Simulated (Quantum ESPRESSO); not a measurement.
# Rhodium: heat capacity C_V against temperature, fitted and tested on a withheld row

The database entry behind the starting cell differs from later determinations by our own check (an axis about 0.2 % short against later determinations), so it need not match the best structure at ambient conditions.

System: Rhodium, 1 Rh in the cell, space group Fm-3m. Cell as run: a = 2.710, b = 2.710, c = 2.710 Å, angles 60.0, 60.0, 60.0°, 1 atoms. From the study “Rhodium (Fm-3m): electron-phonon coupling”.

Method: DFT PBE, scalar-relativistic, plane waves, PseudoDojo norm-conserving pseudopotentials (Quantum ESPRESSO 7.5). Settings shared by all rows: cutoff 88 Ry, 16×16×16 k-mesh, Marzari-Vanderbilt occupations, smearing width 0.02 Ry, 4×4×4 q-mesh, acoustic sum rule “crystal”, DOS mesh 20×20×20. These are harmonic frequencies at zero temperature: anharmonic shifts and linewidths and thermal expansion are left out.

Harmonic thermodynamic functions per atom, summed over the density of states scaled to three modes an atom; melting is ignored.

The table, with one value held back:

| temperature (K) | heat capacity C_V (J/mol-atom/K) |
| --- | --- |
| 0 | 0.00 |
| 50 | 5.53 |
| 100 | 15.64 |
| 200 | 22.00 |
| 300 | 23.57 |
| 400 | 24.16 |
| 500 | ? |
| 600 | 24.59 |
| 700 | 24.68 |
| 800 | 24.74 |
| 900 | 24.79 |
| 1000 | 24.82 |

**Question.** What heat capacity C_V should the row at temperature = 500 K hold? Fit a suitable law to the other rows.

**Law.** At high temperature the harmonic heat capacity approaches 3R as C_V = 3R (1 − Θ²/20T² + b/T⁴), a parabola in 1/T², with Θ the second-moment Debye temperature. Only rows above 0.85 × 3R are used. In symbols, C_V = c0 + c1 w + c2 w², w = 10⁴/T², with heat capacity C_V in J/mol-atom/K.

**Fit.** Least squares on 8 rows gives c0 = 24.9441, c1 = -12.839 and c2 = 4.251.

| temperature (K) | w | computed | fit | computed − fit |
| --- | --- | --- | --- | --- |
| 200 | 0.25 | 22.00 | 22.000 | 0.000 |
| 300 | 0.11111 | 23.57 | 23.570 | 0.000 |
| 400 | 0.0625 | 24.16 | 24.158 | 0.002 |
| 600 | 0.027778 | 24.59 | 24.591 | -0.001 |
| 700 | 0.020408 | 24.68 | 24.684 | -0.004 |
| 800 | 0.015625 | 24.74 | 24.745 | -0.005 |
| 900 | 0.012346 | 24.79 | 24.786 | 0.004 |
| 1000 | 0.01 | 24.82 | 24.816 | 0.004 |

The intercept, 24.94, stands against 3R = 24.94 J/(mol K). From the linear term, Θ = √(−20 × 10⁴ c1 / c0) = 321 K.

**Prediction.** At temperature = 500 K, w = 0.04, so the law predicts 24.437 J/mol-atom/K. The computed value is 24.44 J/mol-atom/K, within one unit of its last digit of the prediction. The row lies between fitted rows, so this is an interpolation. The miss is of the size of the rounding of the printed values.

Measured cost of this study's runs, whether or not they are used above (PBE, Rh, 1 atom, k-mesh 16×16×16, cutoff 88 Ry, q-mesh 4×4×4), on shared hosts:

| program | run | hardware | wall time |
| --- | --- | --- | --- |
| Quantum ESPRESSO's ph.x | phonons by linear response | 4 MPI ranks of Arm Neoverse V1 | 62 min |
| Quantum ESPRESSO's matdyn.x | phonon density of states, Eliashberg function | 1 thread of Arm Neoverse V1 | 37 s |

Each time is that of one step. Some steps read the files of earlier runs, which need not all be listed here.

[Hosts, paths, dates, database ids (printed as entryN), source tags and the programs' standing remarks are cut or masked in the printed files.]
